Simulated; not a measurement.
# PbS (Galena, Fm-3m) under biaxial strain in the (111) plane, part 2 of 3

Aim: how do the optical modes of PbS (Galena, Fm-3m) shift and split under this strain?

DFT LDA, scalar-relativistic, plane waves, PAW; PAW set soft_1.

So far. Step 3 (Tight relaxation): The forces vanish by symmetry and the pressure is -0.002 GPa, within the tolerances set. The cell now holds 24.98 Å³/atom.

The database entry behind the starting cell differs from later determinations by our own check (about 0.1 % short), so it need not match the best structure at ambient conditions.

## 4. Zone-centre response at rest

The force constants come from the linear response of the density to a displacement.

The modes at rest are the reference of the series.

File input.yaml:

```yaml
crystal:
  lattice:
    - [0.0, 2.9231464799, 2.9231464799]
    - [2.9231464799, 0.0, 2.9231464799]
    - [2.9231464799, 2.9231464799, 0.0]
  atoms:
    - { symbol: S, position: [0.5, 0.5, 0.5] }
    - { symbol: Pb, position: [0.0, 0.0, 0.0] }
kpoints:
  mp_grid: { grid: [12, 12, 12] }
hamiltonian:
  xc: lda
  pseudopotentials: { kind: paw, paw: { folder: soft_1 }, xc_functional: pbe }
scf:
  occupations: { method: gaussian, width: 0.01 }
output:
  eigenvalues: true
phonons:
  method: dfpt
```

On the command line:

```console
$ dft run input.yaml --threads 4 --pin off --max-ram 10240MiB --backend cpu --events-out ev --progress --plain --runs-dir out
```

Numbers of over 12 decimals in the logs are rounded to 6 here.

The log of the run:

```text
[...]
Crystal: 2 atoms, lattice volume = 49.955 Å³
Basis set: ecut = 420 eV, 941 PW (Γ), exchange–correlation on 60×60×60 points (8 copies of the dense FFT grid, shifted against one another)
Bands: 14, of which v1, the nominal top of the filled ones, is band 10 counted from 1 (9 counted from 0)
Symmetry: 48 space group operations
k-points: 163 of 1728 (irreducible under 8 space group operations, time reversal used)
[...]
SCF iter   1: F=—  HF=-12474.979132 eV  |F-HF|=—  |Δ(HF+E_count)|=         —  Δρ=2.79e-2  dr2=8.29e-1  ethr=3.10e-3  ⟨swp⟩=7.3  Hψ=15214  notcnv=0
[...]
SCF iter   8: F=-12474.742619 eV  HF=-12474.742619 eV  |F-HF|=7.28e-12  |Δ(HF+E_count)|=  7.64e-11  Δρ=1.03e-7  dr2=5.94e-12  ethr=1.00e-12  ⟨swp⟩=7.6  Hψ=12138  notcnv=0
SCF 1 converged in 8 iterations: F = -12474.742619 eV  dr2 = 5.94e-12
[...]
DFPT response loops at Γ: preconditioner auto → none (the input reference at scf.mixing.eps_inf says where Resta's filter doesn't serve); β = 0.50; Broyden in place of MSR1
SCF converged after 8 iterations
Free energy (F): -12474.742619 eV
[...]
Internal energy: -12474.742619 eV  (E = F + TS)
E sigma→0 (E₀):  -12474.742619 eV
Fermi energy:    9.020207 eV
[...]
--- Band table (eV; the first three rows and the last of 163) ---
  k-point 0: bands = [... 6 lower, 2.8977, 6.5880, 6.5880, 6.5880, 14.1541, 14.1541, 14.1541, 15.4778]
  k-point 1: bands = [... 6 lower, 2.6502, 6.6089, 6.6089, 6.7769, 13.4290, 13.7115, 13.7115, 15.4758]
  k-point 2: bands = [... 6 lower, 2.0431, 6.6706, 6.6706, 7.2108, 12.2474, 12.8665, 12.8665, 15.4276]
  k-point 162: bands = [... 6 lower, 0.7003, 4.1554, 4.1554, 7.8581, 10.9790, 13.5209, 13.5209, 17.0726]
--- Phonons (Γ-DFPT): 2 representative perturbations + reference, on 163 of 1728 k-points (Σ response iterations 6) ---
  k mesh reduced under 8 symmetry operations, with k and −k counted as one. Each operation leaves every solved perturbation unchanged. A smaller set is not used because it would not reduce the number of displacements times k-points to solve
  ASR residual: 1.611e-4 → 0.000e0 eV/Å²; symmetrization residual: 7.486e-6 eV/Å²
  ASR residual per site (eV/Å²): 2.60e-5 1.61e-4
  Γ frequencies (cm⁻¹): 0.00 0.00 0.00 62.00 62.00 62.00
  non-analytic LO–TO correction: not included (Born effective charges unavailable; polar crystals: no LO–TO splitting at Γ)
```

Elapsed: 28 s, on 4 threads of Intel Xeon at 2.50GHz (Skylake/Cascade Lake), shared host; peak memory 0.61 GiB.

Numbers from this step:

- sum-rule residual before enforcement: 1.61e-4 eV/Å²
- point group: m-3m
- highest optical mode at the zone centre (no LO-TO term): 62 cm⁻¹
- lowest optical zone-centre mode: 62 cm⁻¹

Without the LO-TO term. Patterns of degenerate modes are one choice out of their space. The modes at Γ (shares of kinetic energy by element, %):

```
mode  frequency (cm⁻¹)  symmetry  S %  Pb %
   1               0.0  acoustic   13    87
   2               0.0  acoustic   13    87
   3               0.0  acoustic   13    87
   4              62.0       T1u   87    13
   5              62.0       T1u   87    13
   6              62.0       T1u   87    13
```

Displacements in mode 5 (62.0 cm⁻¹), the largest set to 1:
```
S1   1.00  0.00  0.00
Pb2 -0.15  0.00  0.00
```

Before it was imposed, the acoustic sum rule was missed by 1.6e-4 eV/Å². Small misses are needed for a sound result but don't prove that mesh and cutoff are converged. The lowest optical mode is real, 62.0 cm⁻¹.

## 5. A member of the series: biaxial strain of +4 % in the (111) plane

The cell takes a biaxial strain of +4 % in the (111) plane. The strained lengths are held, while the rest of the cell and the atoms relax.

input.yaml, the sections that differ from step 4:

```yaml
crystal:
  lattice:
    - [-0.1447259538, 2.8953463853, 2.8953463853]
    - [2.8953463853, -0.1447259538, 2.8953463853]
    - [2.8953463853, 2.8953463853, -0.1447259538]
  atoms:
    - { symbol: S, position: [0.5, 0.5, 0.5] }
    - { symbol: Pb, position: [0.0, 0.0, 0.0] }
  conventional_axes: [[-1, 1, 0], [0, -1, 1], [1, 1, 1]]
output:
  forces: true
  stress: true
  eigenvalues: true
relax:
  adjacent_minimum: "off"
  f_tol: 0.001
  max_steps: 60
  cell: { stress_tol: 0.01, fix: [a, b, gamma] }
# kpoints, hamiltonian, scf: as in step 4
# phonons: removed
```

The log of the run:

```text
[...]
Crystal: 2 atoms, lattice volume = 52.180 Å³
Basis set: ecut = 420 eV, 1007 PW (Γ)
Bands: 14, of which v1, the nominal top of the filled ones, is band 10 counted from 1 (9 counted from 0)
Symmetry: 12 space group operations
[...]
k-points: 189 of 1728
[...]
k-point 188: bands = [... 6 lower, -0.2719, 6.4560, 6.4560, 8.0502, 8.1983, 9.7669, 9.7669, 17.0673]
--- Relaxed structure (3 steps of the walk, 3 accepted, 1 SCFs on fresh bases) ---
[...]
cell:  # Å, volume = 51.5515 Å³
    - [-0.167404, 2.872668, 2.872668]
    - [2.872668, -0.167404, 2.872668]
    - [2.872668, 2.872668, -0.167404]
  atoms:
    - { symbol: S, position: [0.500000, 0.500000, 0.500000] }
    - { symbol: Pb, position: [0, 0, 0] }
[key lines of the parts left out:]
SCF converged after 9 iterations
Free energy (F): -12474.702329 eV
Fermi energy:    8.527978 eV
P = ⅓ Tr σ = -2.1041 GPa (-21.041 kbar)
```

It took 23 s on 4 threads; peak memory 0.46 GiB.

The steps of the relaxation:

```
step  energy less that of the first step (eV)  largest force component (eV/Å)  pressure (GPa)  volume (Å³)
   1                                   0.0000                          0.0000           -2.72        52.18
   2                                  -0.0018                          0.0000           -2.04        51.49
   3                                  -0.0018                          0.0000           -2.10        51.55
  4*                                  -0.0017                          0.0000           -2.10        51.55
```

Relaxation steps marked * repeat the geometry before them on a plane-wave basis chosen anew for their cell, so energy and pressure can jump there.

The run keeps the 12 symmetry operations that it works with, so distortions that break them were not tested.

```
conventional cell, symmetrised  before  after  change
                         a (Å)   4.299  4.299  +0.0 %
                         b (Å)   4.299  4.299  +0.0 %
                         c (Å)   9.779  9.661  -1.2 %
              volume (Å³/atom)   26.09  25.78  -1.2 %
```

Final coordinates:

```xyz
2
Lattice="-0.1674 2.8727 2.8727 2.8727 -0.1674 2.8727 2.8727 2.8727 -0.1674" Properties=species:S:1:pos:R:3 pbc="T T T"
S     2.7890    2.7890    2.7890
Pb    0.0000    0.0000    0.0000
```

Numbers from this step:

```
pressure          : -2.104 GPa
volume per atom   : 25.78 Å³
gap on the k-mesh : 0 eV
```

The forces vanish by symmetry.

The cell shrank by 1.2 % in volume.

## 6. Modes of this member: biaxial strain of +4 % in the (111) plane

The zone-centre modes follow for biaxial strain of +4 % in the (111) plane.

input.yaml, the sections that differ from step 5:

```yaml
crystal:
  lattice:
    - [-0.1674041823, 2.8726681568, 2.8726681568]
    - [2.8726681568, -0.1674041823, 2.8726681568]
    - [2.8726681568, 2.8726681568, -0.1674041823]
  atoms:
    - { symbol: S, position: [0.5, 0.5, 0.5] }
    - { symbol: Pb, position: [0.0, 0.0, 0.0] }
output:
  eigenvalues: true
phonons:
  method: dfpt
# kpoints, hamiltonian, scf: as in step 5
# relax: removed
```

The log of the run:

```text
[...]
Crystal: 2 atoms, lattice volume = 51.551 Å³
Basis set: ecut = 420 eV, 1001 PW (Γ), exchange–correlation on 60×60×60 points (8 copies of the dense FFT grid, shifted against one another)
Bands: 14, of which v1, the nominal top of the filled ones, is band 10 counted from 1 (9 counted from 0)
Symmetry: 12 space group operations
k-points: 476 of 1728 (irreducible under 2 space group operations, time reversal used)
[...]
SCF iter   1: F=—  HF=-12474.955847 eV  |F-HF|=—  |Δ(HF+E_count)|=         —  Δρ=2.81e-2  dr2=9.01e-1  ethr=3.10e-3  ⟨swp⟩=7.2  Hψ=44745  notcnv=0
[...]
SCF iter   8: F=-12474.702329 eV  HF=-12474.702329 eV  |F-HF|=1.82e-12  |Δ(HF+E_count)|=  8.55e-11  Δρ=9.58e-8  dr2=3.91e-12  ethr=1.00e-12  ⟨swp⟩=7.5  Hψ=34685  notcnv=0
SCF 1 converged in 8 iterations: F = -12474.702329 eV  dr2 = 3.91e-12
[...]
DFPT response loops at Γ: preconditioner auto → Kerker (q_TF=auto, 2.330 Å⁻¹) (partly filled bands, converged f_vac=0.000); β = 1.00, the filter's whole step (`scf.mixing.beta` (0.50) is not read by the response loops under this deck's `scf.mixing.preconditioner`; to damp them name `kerker` or `kerker_dos`, under which they read `scf.mixing.beta`, and type it under 1.00, their step now; both keys bind the ground state too); Broyden in place of MSR1
SCF converged after 8 iterations
Free energy (F): -12474.702329 eV
[...]
Internal energy: -12474.702320 eV  (E = F + TS)
E sigma→0 (E₀):  -12474.702325 eV
Entropy (-TS):   -0.000009 eV (-0.004 meV/atom)
Fermi energy:    8.527978 eV
[...]
--- Band table (eV; the first three rows and the last of 476) ---
  k-point 0: bands = [... 6 lower, 2.2577, 6.0517, 6.0517, 6.6453, 13.4823, 13.5949, 13.5949, 14.6873]
  k-point 1: bands = [... 6 lower, 2.0311, 6.0807, 6.2255, 6.6562, 12.8243, 13.1835, 13.2123, 14.8609]
  k-point 2: bands = [... 6 lower, 1.4682, 6.1651, 6.5819, 6.7458, 11.7114, 12.3842, 12.5386, 15.0782]
  k-point 475: bands = [... 6 lower, -0.2719, 6.4560, 6.4560, 8.0502, 8.1983, 9.7669, 9.7669, 17.0673]
[...]
ASR residual: 9.667e-5 → 0.000e0 eV/Å²; symmetrization residual: 8.576e-6 eV/Å²
  ASR residual per site (eV/Å²): 1.97e-5 9.67e-5
  Γ frequencies (cm⁻¹): -30.58 -30.58 0.00 0.00 0.00 81.31
[...]
```

Run time: 54 s. Hardware: 4 threads; peak memory 1.1 GiB.

This step gave:

| Item | Value |
| --- | --- |
| sum-rule residual before enforcement | 9.67e-5 eV/Å² |
| point group | -3m |
| highest optical mode at the zone centre (no LO-TO term) | 81.31 cm⁻¹ |
| lowest optical zone-centre mode | -30.58 cm⁻¹ |

Without the LO-TO term. Patterns of degenerate modes are one choice out of their space. Modes at Γ, with each element's share of the kinetic energy (negative means imaginary):

```
mode  frequency (cm⁻¹)  symmetry  S %  Pb %
   1             -30.6        Eu   87    13
   2             -30.6        Eu   87    13
   3               0.0  acoustic   13    87
   4               0.0  acoustic   13    87
   5               0.0  acoustic   13    87
   6              81.3       A2u   87    13
```

Displacements in mode 1 (-30.6 cm⁻¹), the largest set to 1:
```
S1   1.00 -0.50 -0.50
Pb2 -0.15  0.08  0.08
```

Displacements in mode 6 (81.3 cm⁻¹), the largest set to 1:
```
S1   1.00  1.00  1.00
Pb2 -0.15 -0.15 -0.15
```

The lowest optical mode is imaginary, 30.6i cm⁻¹, so the energy falls along it, and the highest lies at 81.3 cm⁻¹.

Between step 4 and this run (strain 4 %) the value for the highest optical mode at the zone centre (no LO-TO term) moves from 62 cm⁻¹ to 81.3 cm⁻¹ (+31 %).

## 7. Relaxation of a member: biaxial strain of -4 % in the (111) plane

The cell takes a biaxial strain of -4 % in the (111) plane. The strained lengths are held, while the rest of the cell and the atoms relax.

input.yaml, the sections that differ from step 6:

```yaml
crystal:
  lattice:
    - [0.1422912846, 2.9485119053, 2.9485119053]
    - [2.9485119053, 0.1422912846, 2.9485119053]
    - [2.9485119053, 2.9485119053, 0.1422912846]
  atoms:
    - { symbol: S, position: [0.5, 0.5, 0.5] }
    - { symbol: Pb, position: [0.0, 0.0, 0.0] }
  conventional_axes: [[-1, 1, 0], [0, -1, 1], [1, 1, 1]]
output:
  forces: true
  stress: true
  eigenvalues: true
relax:
  adjacent_minimum: "off"
  f_tol: 0.001
  max_steps: 60
  cell: { stress_tol: 0.01, fix: [a, b, gamma] }
# kpoints, hamiltonian, scf: as in step 6
# phonons: removed
```

The log of the run:

```text
[...]
Crystal: 2 atoms, lattice volume = 47.559 Å³
Basis set: ecut = 420 eV, 929 PW (Γ)
Bands: 14, of which v1, the nominal top of the filled ones, is band 10 counted from 1 (9 counted from 0)
Symmetry: 12 space group operations
[...]
k-points: 189 of 1728
[...]
k-point 188: bands = [... 6 lower, -0.2218, 7.7667, 7.7667, 10.0313, 10.0990, 11.7915, 11.7915, 18.1862]
--- Relaxed structure (4 steps of the walk, 4 accepted, 1 SCFs on fresh bases) ---
[...]
cell:  # Å, volume = 48.0616 Å³
    - [0.163572, 2.969793, 2.969793]
    - [2.969793, 0.163572, 2.969793]
    - [2.969793, 2.969793, 0.163572]
  atoms:
    - { symbol: S, position: [0.500000, 0.500000, 0.500000] }
    - { symbol: Pb, position: [0, 0, 0] }
[key lines of the parts left out:]
SCF converged after 9 iterations
Free energy (F): -12474.698127 eV
Fermi energy:    9.538837 eV
P = ⅓ Tr σ = 2.4573 GPa (24.573 kbar)
```

Wall time 29 s (4 threads); peak memory 0.46 GiB; 87 s of CPU time.

Relaxation path:

```
step  energy less that of the first step (eV)  largest force component (eV/Å)  pressure (GPa)  volume (Å³)
   1                                   0.0000                          0.0000            3.32        47.56
   2                                  -0.0013                          0.0000            2.02        48.33
   3                                  -0.0018                          0.0000            2.43        48.08
   4                                  -0.0018                          0.0000            2.46        48.06
  5*                                  -0.0019                          0.0000            2.46        48.06
```

Relaxation steps marked * repeat the geometry before them on a plane-wave basis chosen anew for their cell, so energy and pressure can jump there.

Forces are held to the 12 operations that the run works with; a distortion that breaks them can't arise in this run.

```
conventional cell, symmetrised  before   after  change
                         a (Å)   3.969   3.969  -0.0 %
                         b (Å)   3.969   3.969  -0.0 %
                         c (Å)  10.460  10.571  +1.1 %
              volume (Å³/atom)   23.78   24.03  +1.1 %
```

The relaxed structure:

```xyz
2
Lattice="0.1636 2.9698 2.9698 2.9698 0.1636 2.9698 2.9698 2.9698 0.1636" Properties=species:S:1:pos:R:3 pbc="T T T"
S     3.0516    3.0516    3.0516
Pb    0.0000    0.0000    0.0000
```

Numbers from this step:

```yaml
pressure: 2.457 GPa
volume_per_atom: 24.03 Å³
```

The forces vanish by symmetry.

(Continued in part 3 of 3.)

[Logs are printed without paths, hosts, clocks, repeated set-up lines and the standing remarks that a program may print on its own settings, such as how far it seeks lower states.]

[Hosts, paths, dates, database ids (printed as entryN), source tags and the programs' standing remarks are cut or masked in the printed files.]
